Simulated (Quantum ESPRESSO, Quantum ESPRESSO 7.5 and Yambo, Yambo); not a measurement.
**WSeS (2H monolayer (Janus)): G0W0 with Yambo, start to end**

Wanted: ground state, empty states, screening and self-energy for WSeS (2H monolayer (Janus)).

Calculated with Quantum ESPRESSO 7.5 and Yambo 5.3.0; PBE and many-body steps on it, plane waves.

**The experiments to reproduce.**

- Gap 1.84 eV: optical gap, neutral exciton emission from PL; photoluminescence; 300 K; monolayer (non-encapsulated monolayer on SiO2/Si) (“The Defects Genome of 2D Janus Transition Metal Dichalcogenides”, 2024, arxiv:2403.06165).

## (1) Starting point

The cell holds 3 atoms: 1 W, 1 S and 1 Se. Cell: a = 3.705 Å, b = 3.705 Å, c = 16.000 Å, α = 90.0°, β = 90.0°, γ = 120.0°. It derives from  ([{'formula': 'WS2', 'spacegroup': 194, 'source': 'prototype of the bulk crystal'}, {'formula': 'WSe2', 'spacegroup': 194, 'source': 'prototype of the bulk crystal'}]). Vacuum lies along c.

The start is a generated structure, not a measured one. Spin-orbit coupling is left out unless a step names it.

## (2) Relaxation

This step: Quantum ESPRESSO 7.5; DFT, PBE, plane waves, norm-conserving pseudopotentials.

Gaps follow bond lengths, so the structure is brought to rest first.

Contents of pw.in:

```
&control
  calculation = 'vc-relax'
  prefix = 'x'
  outdir = 'o'
  pseudo_dir = 'pseudo'
  forc_conv_thr = 4e-4
  nstep = 60
/
&system
  ibrav = 0
  nat = 3
  ntyp = 3
  ecutwfc = 98.89999999999999
  nbnd = 23
  force_symmorphic = .true.
  occupations = 'smearing'
  smearing = 'fd'
  degauss = 0.002
/
&electrons
  conv_thr = 1e-9
  electron_maxstep = 80
  mixing_beta = 0.5
/
&ions
/
&cell
  press_conv_thr = 0.3
  cell_dofree = '2Dxy'
/
ATOMIC_SPECIES
  W 183.84 W.upf
  S 32.06 S.upf
  Se 78.971 Se.upf
CELL_PARAMETERS angstrom
  3.7051087950 -0.0000000000 0.0000000000
  -1.8525543975 3.2087183403 0.0000000000
  0.0000000000 0.0000000000 16.0000000000
ATOMIC_POSITIONS crystal
  W 0.3333333333 0.6666666667 0.5000000000
  S 0.6666666667 0.3333333333 0.6130495794
  Se 0.6666666667 0.3333333333 0.3869504206
K_POINTS automatic
  6 6 1 0 0 0
```

Command:

```sh
OMP_NUM_THREADS=1 mpirun -n 8 pw.x -nk 8 -in pw.in > pw.out
```

The program printed:

```text
Program PWSCF v.7.5 starts

     This program is part of the open-source Quantum ESPRESSO suite
     for quantum simulation of materials; please cite
         "P. Giannozzi et al., J. Phys.:Condens. Matter 21 395502 (2009);
         "P. Giannozzi et al., J. Phys.:Condens. Matter 29 465901 (2017);
         "P. Giannozzi et al., J. Chem. Phys. 152 154105 (2020);
     in publications or presentations arising from this work. More details at
     Message from routine setup:
     using ibrav=0 with symmetry is DISCOURAGED, use correct ibrav instead

     Message from routine divide_et_impera:
     suboptimal parallelization: some nodes have no k-points

     G-vector sticks info

     bravais-lattice index     =            0
     lattice parameter (alat)  =       7.0016  a.u.
     unit-cell volume          =    1283.6574 (a.u.)^3
     number of atoms/cell      =            3
     number of atomic types    =            3
     number of electrons       =        36.00
     number of Kohn-Sham states=           23
     kinetic-energy cutoff     =      98.9000  Ry
     charge density cutoff     =     395.6000  Ry
     scf convergence threshold =      1.0E-09
     mixing beta               =       0.5000
     number of iterations used =            8  plain     mixing
     energy convergence thresh.=      1.0E-04
     force convergence thresh. =      4.0E-04
     press convergence thresh. =      3.0E-01
     Exchange-correlation= PBE
                           (   1   4   3   4   0   0   0)
     nstep                     =           60

     celldm(1)=   7.001641  celldm(2)=   0.000000  celldm(3)=   0.000000
     celldm(4)=   0.000000  celldm(5)=   0.000000  celldm(6)=   0.000000

     crystal axes: (cart. coord. in units of alat)
               a(1) = (   1.000000  -0.000000   0.000000 )
               a(2) = (  -0.500000   0.866025   0.000000 )
               a(3) = (   0.000000   0.000000   4.318362 )

     reciprocal axes: (cart. coord. in units 2 pi/alat)
               b(1) = (  1.000000  0.577350 -0.000000 )
               b(2) = (  0.000000  1.154701 -0.000000 )
               b(3) = ( -0.000000 -0.000000  0.231569 )
     Pseudo is Norm-conserving + core correction, Zval = 14.0
     Generated using ONCVPSP code by D. R. Hamann
     Using radial grid of 1396 points,  8 beta functions with:
     Pseudo is Norm-conserving + core correction, Zval =  6.0
     Generated using ONCVPSP code by D. R. Hamann
     Using radial grid of 1146 points,  6 beta functions with:
     Pseudo is Norm-conserving + core correction, Zval = 16.0
     Generated using ONCVPSP code by D. R. Hamann
     Using radial grid of 1214 points,  6 beta functions with:
     W                14.00   183.84000     W ( 1.00)
     S                 6.00    32.06000     S ( 1.00)
[...]
6 Sym. Ops. (no inversion) found

   Cartesian axes

     site n.     atom                  positions (alat units)
         1        W      tau(   1) = (  -0.0000000   0.5068624   2.1751345  )
         2        S      tau(   2) = (   0.4389557   0.2534312   2.5899246  )
         3        Se     tau(   3) = (   0.4389557   0.2534312   1.7124834  )

     number of k points=     7  Fermi-Dirac smearing, width (Ry)=  0.0020
                       cart. coord. in units 2pi/alat
[...]
k(    6) = (   0.1898445   0.5480339   0.0000000), wk =   0.6666667
        k(    7) = (   0.3796891   0.6576407   0.0000000), wk =   0.1111111

     Dense  grid:   131669 G-vectors     FFT dimensions: (  40,  40, 192)

     Initial potential from superposition of free atoms

     starting charge      35.9994, renormalised to      36.0000
     Starting wfcs are   23 randomized atomic wfcs

     per-process dynamical memory:   127.0 Mb

     Self-consistent Calculation

[...]
total energy              =    -416.40132110 Ry
[...]
iteration # 12     ecut=    98.90 Ry     beta= 0.50

     total energy              =    -416.40132110 Ry
     estimated scf accuracy    <          3.9E-11 Ry

     iteration # 13     ecut=    98.90 Ry     beta= 0.50

     End of self-consistent calculation

[...]
k = 0.0000 0.2192 0.0000 ( 16441 PWs)   bands (ev):

[...]
-0.0071   1.0573   3.5881   4.1149   4.1463   4.9615   6.6451

          k = 0.0000 0.4384 0.0000 ( 16417 PWs)   bands (ev):

   -72.6412 -46.1865 -46.1826 -46.1470 -46.1460 -46.1292 -36.9378 -36.8400
   -36.7876 -11.9384 -11.2453  -4.1383  -3.0776  -2.8817  -1.4900  -0.5437
     0.0898   0.2882   3.6950   3.8286   4.8925   5.7215   7.6271

          k =-0.0000-0.6576 0.0000 ( 16490 PWs)   bands (ev):

     [... further k-points ...]

     the Fermi energy is     2.2388 ev

!    total energy              =    -416.40132110 Ry
     estimated scf accuracy    <          1.1E-12 Ry
     smearing contrib. (-TS)   =      -0.00000000 Ry
     internal energy E=F+TS    =    -416.40132110 Ry

     The total energy is F=E-TS. E is the sum of the following terms:
     one-electron contribution =   -1451.37342363 Ry
     hartree contribution      =     724.16256496 Ry
     xc contribution           =     -87.95036651 Ry
     ewald contribution        =     398.75990408 Ry

     convergence has been achieved in  13 iterations

     Forces acting on atoms (cartesian axes, Ry/au):

[...]
atom    2 type  2   force =    -0.00000000   -0.00000000   -0.00013845
     atom    3 type  3   force =    -0.00000000   -0.00000000   -0.00016116

     Total force =     0.000367     Total SCF correction =     0.000005

     Computing stress (Cartesian axis) and pressure

          total   stress  (Ry/bohr**3)                   (kbar)     P=        0.01
[...]
0.00000000   0.00000022   0.00000000            0.00        0.03        0.00
   0.00000000   0.00000000  -0.00000032            0.00        0.00       -0.05

     XML data file, charge density, pseudopotentials, collected wavefunctions

=------------------------------------------------------------------------------=
   JOB DONE.
=------------------------------------------------------------------------------=
```

Wall time 6.6 min (8 MPI ranks of Arm Neoverse N1, shared host); peak memory 1.5 GiB; 50 min of CPU time.

The steps of the relaxation:

| step | energy less that of the first step (eV) | largest force (eV/Å) | volume (Å³) |
| --- | --- | --- | --- |
| 1 | 0.0000 | 3.7966 | 190.22 |
| 2 | -0.8194 | 3.2019 | 183.98 |
| 3 | -1.6027 | 2.1758 | 176.62 |
| 4 | -2.3271 | 0.3712 | 164.38 |
| 5 | -2.4284 | 1.3538 | 157.44 |
| 6 | -2.4937 | 0.9694 | 155.03 |
| 7 | -2.5515 | 0.7559 | 152.41 |
| 8 | -2.6028 | 0.3279 | 148.51 |
| 9 | -2.6108 | 0.0319 | 146.56 |
| 10 | -2.6108 | 0.0078 | 146.61 |
| 11 | -2.6090 | 0.0077 | 146.61 |

| cell as run | before | after | change |
| --- | --- | --- | --- |
| a (Å) | 3.705 | 3.253 | -12.2 % |
| b (Å) | 3.705 | 3.253 | -12.2 % |

The atoms that moved most (Å, along periodic axes as changes of fractional coordinates times the final cell, across vacuum about the mean position):

| atom | dx | dy | dz | length |
| --- | --- | --- | --- | --- |
| S2 | 0.000 | 0.000 | -0.213 | 0.213 |
| Se3 | 0.000 | 0.000 | 0.154 | 0.154 |
| W1 | 0.000 | 0.000 | 0.059 | 0.059 |

Final coordinates:

```
W S Se
1.0
     3.25276    0.00000    0.00000
    -1.62638    2.81697    0.00000
     0.00000    0.00000   16.00000
W S Se
1 1 1
Direct
  0.33333 0.66667 0.50369
  0.66667 0.33333 0.59975
  0.66667 0.33333 0.39656
```

## (3) Ground state

The ground-state density comes first.

Contents of pw.in:

```
&control
  calculation = 'scf'
  prefix = 'x'
  outdir = 'o'
  pseudo_dir = 'pseudo'
  tprnfor = .true.
  tstress = .true.
/
&system
  ibrav = 0
  nat = 3
  ntyp = 3
  ecutwfc = 104.0
  nbnd = 27
  force_symmorphic = .true.
/
&electrons
  conv_thr = 1e-10
  electron_maxstep = 80
  mixing_beta = 0.5
/
ATOMIC_SPECIES
  W 183.84 W.upf
  S 32.06 S.upf
  Se 78.971 Se.upf
CELL_PARAMETERS angstrom
  3.2527571204 -0.0000000001 0.0000000000
  -1.6263785601 2.8169702987 0.0000000000
  0.0000000000 0.0000000000 16.0000000000
ATOMIC_POSITIONS crystal
  W 0.3333333333 0.6666666667 0.5036943760
  S 0.6666666667 0.3333333333 0.5997470333
  Se 0.6666666667 0.3333333333 0.3965585907
K_POINTS automatic
  12 12 1 0 0 0
```

The program printed:

```text
[banner, memory and clock lines left out]
Program PWSCF v.7.5 starts

     Message from routine setup:
     using ibrav=0 with symmetry is DISCOURAGED, use correct ibrav instead

     G-vector sticks info

     bravais-lattice index     =            0
     lattice parameter (alat)  =       6.1468  a.u.
     unit-cell volume          =     989.3512 (a.u.)^3
     number of atoms/cell      =            3
     number of atomic types    =            3
     number of electrons       =        44.00
     number of Kohn-Sham states=           27
     kinetic-energy cutoff     =     104.0000  Ry
     charge density cutoff     =     416.0000  Ry
     scf convergence threshold =      1.0E-10
     mixing beta               =       0.5000
     number of iterations used =            8  plain     mixing
     Exchange-correlation= PBE
                           (   1   4   3   4   0   0   0)

     celldm(1)=   6.146820  celldm(2)=   0.000000  celldm(3)=   0.000000
     celldm(4)=   0.000000  celldm(5)=   0.000000  celldm(6)=   0.000000

     crystal axes: (cart. coord. in units of alat)
               a(1) = (   1.000000  -0.000000   0.000000 )
               a(2) = (  -0.500000   0.866025   0.000000 )
               a(3) = (   0.000000   0.000000   4.918904 )

     reciprocal axes: (cart. coord. in units 2 pi/alat)
               b(1) = (  1.000000  0.577350 -0.000000 )
               b(2) = (  0.000000  1.154701 -0.000000 )
               b(3) = ( -0.000000 -0.000000  0.203297 )
     Pseudo is Norm-conserving + core correction, Zval = 14.0
     Generated using ONCVPSP code by D. R. Hamann
     Using radial grid of 1396 points,  8 beta functions with:
     Pseudo is Norm-conserving + core correction, Zval =  6.0
     Generated using ONCVPSP code by D. R. Hamann
     Using radial grid of 1146 points,  6 beta functions with:
     Pseudo is Norm-conserving + core correction, Zval = 24.0
     Generated using ONCVPSP code by D. R. Hamann
     Using radial grid of 1214 points,  6 beta functions with:
     W                14.00   183.84000     W ( 1.00)
     S                 6.00    32.06000     S ( 1.00)
     Se               24.00    78.97100     Se( 1.00)

      6 Sym. Ops. (no inversion) found

   Cartesian axes

     site n.     atom                  positions (alat units)
         1        W      tau(   1) = (  -0.0000000   0.5773503   2.4776243  )
         2        S      tau(   2) = (   0.5000000   0.2886751   2.9500981  )
         3        Se     tau(   3) = (   0.5000000   0.2886751   1.9506336  )

     number of k points=    19
                       cart. coord. in units 2pi/alat
        k(    1) = (   0.0000000   0.0000000   0.0000000), wk =   0.0138889
        k(    2) = (   0.0000000   0.0962250   0.0000000), wk =   0.0833333
        k(    3) = (   0.0000000   0.1924501   0.0000000), wk =   0.0833333
        k(    4) = (   0.0000000   0.2886751   0.0000000), wk =   0.0833333
        k(    5) = (   0.0000000   0.3849002   0.0000000), wk =   0.0833333
        k(    6) = (   0.0000000   0.4811252   0.0000000), wk =   0.0833333
        k(    7) = (  -0.0000000  -0.5773503   0.0000000), wk =   0.0416667
        k(    8) = (   0.0833333   0.1443376   0.0000000), wk =   0.0833333
        k(    9) = (   0.0833333   0.2405626   0.0000000), wk =   0.1666667
        k(   10) = (   0.0833333   0.3367877   0.0000000), wk =   0.1666667
     [... 7 further rows ...]
        k(   18) = (   0.2500000   0.5292377   0.0000000), wk =   0.1666667
        k(   19) = (   0.3333333   0.5773503   0.0000000), wk =   0.0277778

     Dense  grid:   141497 G-vectors     FFT dimensions: (  40,  40, 200)

     Initial potential from superposition of free atoms

     starting charge      43.9994, renormalised to      44.0000
     Starting wfcs are   27 randomized atomic wfcs

     per-process dynamical memory:   109.8 Mb

     Self-consistent Calculation

     iteration #  1     ecut=   104.00 Ry     beta= 0.50

     Threshold (ethr) on eigenvalues was too large:
     Diagonalizing with lowered threshold

     total energy              =    -850.42916785 Ry
     estimated scf accuracy    <       0.09945426 Ry

     iteration #  2     ecut=   104.00 Ry     beta= 0.50

     total energy              =    -850.41542424 Ry
     estimated scf accuracy    <       0.19003751 Ry

     iteration #  3     ecut=   104.00 Ry     beta= 0.50

     total energy              =    -850.44923470 Ry
     estimated scf accuracy    <       0.05610266 Ry

     iteration #  4     ecut=   104.00 Ry     beta= 0.50

     total energy              =    -850.45465187 Ry
     estimated scf accuracy    <       0.00201908 Ry

     iteration #  5     ecut=   104.00 Ry     beta= 0.50

     total energy              =    -850.45501079 Ry
     estimated scf accuracy    <       0.00248703 Ry

     iteration #  6     ecut=   104.00 Ry     beta= 0.50

     total energy              =    -850.45527760 Ry
     estimated scf accuracy    <       0.00006080 Ry

     iteration #  7     ecut=   104.00 Ry     beta= 0.50

     total energy              =    -850.45529243 Ry
     estimated scf accuracy    <       0.00000722 Ry

     iteration #  8     ecut=   104.00 Ry     beta= 0.50

     total energy              =    -850.45529341 Ry
     estimated scf accuracy    <       0.00000043 Ry

     iteration #  9     ecut=   104.00 Ry     beta= 0.50

     total energy              =    -850.45529355 Ry
     estimated scf accuracy    <       0.00000006 Ry

     iteration # 10     ecut=   104.00 Ry     beta= 0.50

     total energy              =    -850.45529355 Ry
     estimated scf accuracy    <          2.8E-09 Ry

     iteration # 11     ecut=   104.00 Ry     beta= 0.50

     End of self-consistent calculation

          k = 0.0000 0.0000 0.0000 ( 17583 PWs)   bands (ev):

  -206.3350-145.8336-145.8336-145.7891 -72.5245 -46.0288 -46.0288 -45.9900
   -45.9900 -45.9763 -36.7493 -36.6164 -36.6164 -13.1995 -11.7206  -4.6531
    -1.1558  -1.1558  -0.6773   0.2607   0.2607   1.4630   4.4249   4.4249
     4.6612   4.6612   5.8026

          k = 0.0000 0.0962 0.0000 ( 17633 PWs)   bands (ev):

  -206.3350-145.8336-145.8336-145.7891 -72.5237 -46.0288 -46.0284 -45.9902
   -45.9901 -45.9761 -36.7459 -36.6343 -36.6206 -13.0929 -11.6727  -4.5210
    -1.4821  -1.0776  -0.8417   0.1132   0.2507   1.4175   4.2368   4.3196
     4.4813   4.6774   6.0370

          k = 0.0000 0.1925 0.0000 ( 17645 PWs)   bands (ev):

  -206.3350-145.8336-145.8336-145.7891 -72.5215 -46.0288 -46.0275 -45.9905
   -45.9902 -45.9757 -36.7368 -36.6827 -36.6319 -12.7877 -11.5368  -4.1589
    -2.1648  -1.3687  -0.9379  -0.1450   0.1124   1.1833   3.7122   4.2414
     4.2729   5.0884   6.4704

          k = 0.0000 0.2887 0.0000 ( 17667 PWs)   bands (ev):

     [... further k-points ...]

     highest occupied, lowest unoccupied level (ev):     1.5290    3.2243

!    total energy              =    -850.45529356 Ry
     estimated scf accuracy    <          5.4E-11 Ry

     The total energy is the sum of the following terms:
     one-electron contribution =   -2606.37280587 Ry
     hartree contribution      =    1271.25331440 Ry
     xc contribution           =     -97.21373531 Ry
     ewald contribution        =     581.87793323 Ry

     convergence has been achieved in  11 iterations

     Forces acting on atoms (cartesian axes, Ry/au):

     atom    1 type  1   force =     0.00000000    0.00000000   -0.00063062
     atom    2 type  2   force =     0.00000000    0.00000000   -0.00032828
     atom    3 type  3   force =    -0.00000000   -0.00000000    0.00095890

     Total force =     0.001194     Total SCF correction =     0.000013

     Computing stress (Cartesian axis) and pressure

          total   stress  (Ry/bohr**3)                   (kbar)     P=       -0.01
   0.00000100  -0.00000000   0.00000000            0.15       -0.00        0.00
  -0.00000000   0.00000100   0.00000000           -0.00        0.15        0.00
   0.00000000   0.00000000  -0.00000211            0.00        0.00       -0.31

     XML data file, charge density, pseudopotentials, collected wavefunctions
```

The job ended after 77 s (8 MPI ranks; peak memory 1.4 GiB; 9.6 min of CPU time).

Numbers from this step:

```yaml
total_energy: -11571.0337 eV
gap: 1.695 eV
k_of_the_valence_top: 0.3333, 0.3333, 0
k_of_the_conduction_bottom: 0.3333, 0.3333, 0
least_direct_gap: 1.695 eV
pressure: -0.001 GPa
```

The gap is direct, at (0.333, 0.333, 0.000).

With these pseudopotential files and this cutoff the stress is not reliable, so the pressure is no result.

(Continued in part 2 of 3.)

[Paths, hosts, dates, memory and timing lines, banners, echoed tables and standing remarks are left out of the program output.]

[Logs are printed without paths, hosts, clocks, repeated set-up lines and the standing remarks that a program may print on its own settings, such as how far it seeks lower states.]

[Runs of the session that timed out or met a known fault of the program may be left out.]

[Hosts, paths, dates, database ids (printed as entryN), source tags and the programs' standing remarks are cut or masked in the printed files.]
